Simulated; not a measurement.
## NaGdO2: which magnetic order is lowest

Aim: find out whether NaGdO2 carries moments, and which collinear order costs least.

Method: LDA with U = 7.8 eV on Gd f; plane-wave spin-polarised DFT, collinear, default PAW files, self-consistent single point.

Most raw output is cut from this account.

## Step 1: The starting structure

The structure is tetragonal, space group I4_1/amd (No. 141). Conventional cell: a = 4.661 Å, b = 4.661 Å, c = 10.519 Å, α = 90.00°, β = 90.00°, γ = 90.00°. Nearest to Na lie 6 O at 2.35 to 2.96 Å. Nearest to Gd lie 6 O at 2.30 to 2.35 Å. Nearest to O lie 3 Gd at 2.30 to 2.35 Å and 3 Na at 2.35 to 2.96 Å. Farther neighbours and most contacts between anions are not listed.

## Step 2: Order 1, typed as ferro ++

The first start has every moment pointing the same way.

File input.yaml:

```yaml
crystal:
  lattice:
    - [-2.33035, 2.33035, 5.25955]
    - [2.33035, -2.33035, 5.25955]
    - [2.33035, 2.33035, -5.25955]
  atoms:
    - { symbol: Na, position: [0.5, 0.5, 0.0] }
    - { symbol: Na, position: [0.25, 0.75, 0.5] }
    - { symbol: Gd, position: [0.0, 0.0, 0.0], spin: 7.0 }
    - { symbol: Gd, position: [0.75, 0.25, 0.5], spin: 7.0 }
    - { symbol: O, position: [0.219, 0.219, 0.0] }
    - { symbol: O, position: [0.969, 0.469, 0.5] }
    - { symbol: O, position: [0.531, 0.031, 0.5] }
    - { symbol: O, position: [0.781, 0.781, 0.0] }
magnetization:
  spin_polarized: true
kpoints:
  mp_grid: { grid: [10, 10, 10] }
hamiltonian:
  xc: lda
  hubbard:
    sites: [{ species: Gd, l: f, u_eff: 7.8 }]
    projectors: ortho-atomic
scf:
  occupations: { method: fermi_dirac, width: 0.02 }
checkpoint:
  write: ground.run
  compress: false
  write_wavefunctions: false
  write_every: 100000
```

The run is started by

```console
> dft run input.yaml --threads 4 --pin off --max-ram 8192MiB --backend cpu --events-out ev --progress --plain --runs-dir out
```

Elapsed: 14 s, on 4 threads of Intel Xeon Platinum 8559C (Emerald Rapids), shared host; peak memory 1.4 GiB.

Site moment by atom:

```
atom  site moment (μB)
 Na1              0.00
 Na2              0.00
 Gd3              6.85
 Gd4              6.85
  O5             -0.03
  O6             -0.03
  O7             -0.03
  O8             -0.03
```

The run ends ferromagnetic, with moments up to 6.85 μB.

## Step 3: Start 2: antiferro +−

Opposed moments come next; the k mesh has the same density, so that energies compare.

Edit input.yaml of step 2 so:

```diff
@@ -9,3 +9,3 @@
     - { symbol: Gd, position: [0.0, 0.0, 0.0], spin: 7.0 }
-    - { symbol: Gd, position: [0.75, 0.25, 0.5], spin: 7.0 }
+    - { symbol: Gd, position: [0.75, 0.25, 0.5], spin: -7.0 }
     - { symbol: O, position: [0.219, 0.219, 0.0] }
```

Elapsed: 19 s, on 4 threads; peak memory 1.4 GiB.

Site moment by atom:

```
atom  site moment (μB)
 Na1              0.00
 Na2              0.00
 Gd3              6.85
 Gd4             -6.85
  O5              0.01
  O6             -0.01
  O7             -0.01
  O8              0.01
```

The run ends antiferromagnetic, with moments up to 6.85 μB, 0.258 meV an atom below the first run in free energy.

## Step 4: Run 3 (antiferro q=(0,1/2,0) +−+−)

Wavevectors q are in fractions of the reciprocal vectors of the first cell as typed.

This order needs a doubled cell of 16 atoms.

input.yaml, the sections that differ from step 3:

```yaml
crystal:
  lattice:
    - [-2.33035, 2.33035, 5.25955]
    - [4.6607, -4.6607, 10.5191]
    - [2.33035, 2.33035, -5.25955]
  atoms:
    - { symbol: Na, position: [0.5, 0.25, 0.0] }
    - { symbol: Na, position: [0.5, 0.75, 0.0] }
    - { symbol: Na, position: [0.25, 0.375, 0.5] }
    - { symbol: Na, position: [0.25, 0.875, 0.5] }
    - { symbol: Gd, position: [0.0, 0.0, 0.0], spin: 7.0 }
    - { symbol: Gd, position: [0.0, 0.5, 0.0], spin: -7.0 }
    - { symbol: Gd, position: [0.75, 0.125, 0.5], spin: 7.0 }
    - { symbol: Gd, position: [0.75, 0.625, 0.5], spin: -7.0 }
    - { symbol: O, position: [0.219, 0.1095, 0.0] }
    - { symbol: O, position: [0.219, 0.6095, 0.0] }
    - { symbol: O, position: [0.969, 0.2345, 0.5] }
    - { symbol: O, position: [0.969, 0.7345, 0.5] }
    - { symbol: O, position: [0.531, 0.0155, 0.5] }
    - { symbol: O, position: [0.531, 0.5155, 0.5] }
    - { symbol: O, position: [0.781, 0.3905, 0.0] }
    - { symbol: O, position: [0.781, 0.8905, 0.0] }
kpoints:
  mp_grid: { grid: [10, 5, 10] }
# magnetization, hamiltonian, scf, checkpoint: as in step 3
```

Wall time 3.1 min (4 threads); peak memory 5.5 GiB; 12 min of CPU time.

Site moment by atom:

```
atom  site moment (μB)
 Na1              0.00
 Na2              0.00
 Na3              0.00
 Na4              0.00
 Gd5              6.86
 Gd6             -6.86
 Gd7              6.86
 Gd8             -6.86
  O9             -0.03
 O10              0.03
 O11             -0.01
 O12              0.01
 O13             -0.03
 O14              0.03
 O15              0.01
 O16             -0.01
```

The run ends antiferromagnetic, with moments up to 6.86 μB, 0.173 meV an atom below the first run in free energy.

## Step 5: Run 4 (antiferro q=(0,1/2,0) +−−+)

The density is converged from the given moments; the state reached depends on that start.

This order needs a doubled cell of 16 atoms.

Edit input.yaml of step 4 so:

```diff
@@ -12,4 +12,4 @@
     - { symbol: Gd, position: [0.0, 0.5, 0.0], spin: -7.0 }
-    - { symbol: Gd, position: [0.75, 0.125, 0.5], spin: 7.0 }
-    - { symbol: Gd, position: [0.75, 0.625, 0.5], spin: -7.0 }
+    - { symbol: Gd, position: [0.75, 0.125, 0.5], spin: -7.0 }
+    - { symbol: Gd, position: [0.75, 0.625, 0.5], spin: 7.0 }
     - { symbol: O, position: [0.219, 0.1095, 0.0] }
```

Run time: 3.4 min. Hardware: 4 threads; peak memory 5.5 GiB; 12 min of CPU time.

The run ends antiferromagnetic, with moments up to 6.86 μB, 0.304 meV an atom below the first run in free energy.

## Step 6: Run 5 (antiferro q=(0,0,1/2) +−+−)

The cell is doubled to 16 atoms to hold this order.

This run holds the same structure in another cell (b 12.414 → 6.207 Å, c 6.207 → 12.414 Å).

input.yaml, the sections that differ from step 5:

```yaml
crystal:
  lattice:
    - [-2.33035, 2.33035, 5.25955]
    - [2.33035, -2.33035, 5.25955]
    - [4.6607, 4.6607, -10.5191]
  atoms:
    - { symbol: Na, position: [0.5, 0.5, 0.0] }
    - { symbol: Na, position: [0.5, 0.5, 0.5] }
    - { symbol: Na, position: [0.25, 0.75, 0.25] }
    - { symbol: Na, position: [0.25, 0.75, 0.75] }
    - { symbol: Gd, position: [0.0, 0.0, 0.0], spin: 7.0 }
    - { symbol: Gd, position: [0.0, 0.0, 0.5], spin: -7.0 }
    - { symbol: Gd, position: [0.75, 0.25, 0.25], spin: 7.0 }
    - { symbol: Gd, position: [0.75, 0.25, 0.75], spin: -7.0 }
    - { symbol: O, position: [0.219, 0.219, 0.0] }
    - { symbol: O, position: [0.219, 0.219, 0.5] }
    - { symbol: O, position: [0.969, 0.469, 0.25] }
    - { symbol: O, position: [0.969, 0.469, 0.75] }
    - { symbol: O, position: [0.531, 0.031, 0.25] }
    - { symbol: O, position: [0.531, 0.031, 0.75] }
    - { symbol: O, position: [0.781, 0.781, 0.0] }
    - { symbol: O, position: [0.781, 0.781, 0.5] }
kpoints:
  mp_grid: { grid: [10, 10, 5] }
# magnetization, hamiltonian, scf, checkpoint: as in step 5
```

The job ended after 3.6 min (4 threads; peak memory 5.9 GiB).

The run ends antiferromagnetic, with moments up to 6.86 μB, 0.349 meV an atom below the first run in free energy.

## Step 7: Run 6 (antiferro q=(1/2,1/2,1/2) +−+−)

This order needs a doubled cell of 16 atoms.

This run holds the same structure in another cell (a 6.207 → 12.414 Å, b 6.207 → 10.519 Å, c 12.414 → 4.661 Å, α 135.9 → 90.0°, β 135.9 → 67.9°, γ 64.1 → 32.1°).

input.yaml, the sections that differ from step 6:

```yaml
crystal:
  lattice:
    - [-4.6607, 4.6607, 10.5191]
    - [0.0, 0.0, 10.5191]
    - [0.0, 4.6607, 0.0]
  atoms:
    - { symbol: Na, position: [0.0, 0.5, 0.0] }
    - { symbol: Na, position: [0.5, 0.5, 0.0] }
    - { symbol: Na, position: [0.5, 0.75, 0.5] }
    - { symbol: Na, position: [0.0, 0.75, 0.5] }
    - { symbol: Gd, position: [0.0, 0.0, 0.0], spin: 7.0 }
    - { symbol: Gd, position: [0.5, 0.0, 0.0], spin: -7.0 }
    - { symbol: Gd, position: [0.0, 0.25, 0.5], spin: 7.0 }
    - { symbol: Gd, position: [0.5, 0.25, 0.5], spin: -7.0 }
    - { symbol: O, position: [0.0, 0.219, 0.0] }
    - { symbol: O, position: [0.5, 0.219, 0.0] }
    - { symbol: O, position: [0.0, 0.469, 0.5] }
    - { symbol: O, position: [0.5, 0.469, 0.5] }
    - { symbol: O, position: [0.0, 0.031, 0.5] }
    - { symbol: O, position: [0.5, 0.031, 0.5] }
    - { symbol: O, position: [0.0, 0.781, 0.0] }
    - { symbol: O, position: [0.5, 0.781, 0.0] }
kpoints:
  mp_grid: { grid: [5, 10, 10] }
# magnetization, hamiltonian, scf, checkpoint: as in step 6
```

Elapsed: 2.1 min, on 4 threads; peak memory 4.4 GiB.

The run ends antiferromagnetic, with moments up to 6.85 μB, 0.130 meV an atom below the first run in free energy.

## Step 8: The states side by side

Lowest of the starts tried; no proof of the ground state. Ranking, by row:

```
                   typed order        final state  order kept  energy over the lowest (meV an atom)  energy (meV a magnetic atom)  largest moment (μB)  net moment (μB a cell)  atoms
    antiferro q=(0,0,1/2) +-+-  antiferromagnetic         yes                                     0                             0                6.856                       0     16
    antiferro q=(0,1/2,0) +--+  antiferromagnetic         yes                                 0.044                         0.178                6.855                       0     16
                  antiferro +-  antiferromagnetic         yes                                  0.09                         0.361                6.854                       0      8
    antiferro q=(0,1/2,0) +-+-  antiferromagnetic         yes                                 0.176                         0.704                6.856                       0     16
antiferro q=(1/2,1/2,1/2) +-+-  antiferromagnetic         yes                                 0.219                         0.874                6.854                       0     16
                      ferro ++      ferromagnetic         yes                                 0.349                         1.394                6.855                      14      8
```

## Step 9: Results

```
lowest state found                : antiferromagnetic (typed antiferro q=(0,0,1/2) +−+−)
largest site moment in that state : 6.86 μB
net moment a cell in that state   : 0 μB
next state                        : antiferromagnetic, 0.178 meV a magnetic atom higher
```

In words: Of the runs that finished, the antiferromagnetic state from the start «antiferro q=(0,0,1/2) +−+−» lies lowest, with moments up to 6.86 μB, 0.18 meV a magnetic atom below the next, another antiferromagnetic state. The two lowest states lie so close that the mesh, the functional or spin–orbit coupling could swap them. The moments on Gd change by no more than 1 % between the orders, so they keep their size.

To bear in mind: Only 6 distinct collinear end states were compared; further patterns, canted and longer-period orders are not in the ranking. The cell is a database entry; whether it is the phase that this substance takes at low temperature was not checked, so the results belong to this structure alone. The 4f shell is half filled, so it carries no orbital moment to first order.

[Logs and program files are shortened in this print: banners, set-up blocks, solver, clock and traceback lines can be left out without a mark of their own.]

[Logs are printed without paths, hosts, clocks, repeated set-up lines and the standing remarks that a program may print on its own settings, such as how far it seeks lower states.]

[Hosts, paths, dates, database ids (printed as entryN), source tags and the programs' standing remarks are cut or masked in the printed files.]

[Where a cell is said to come from a database of computed structures, the database is the Materials Project.]
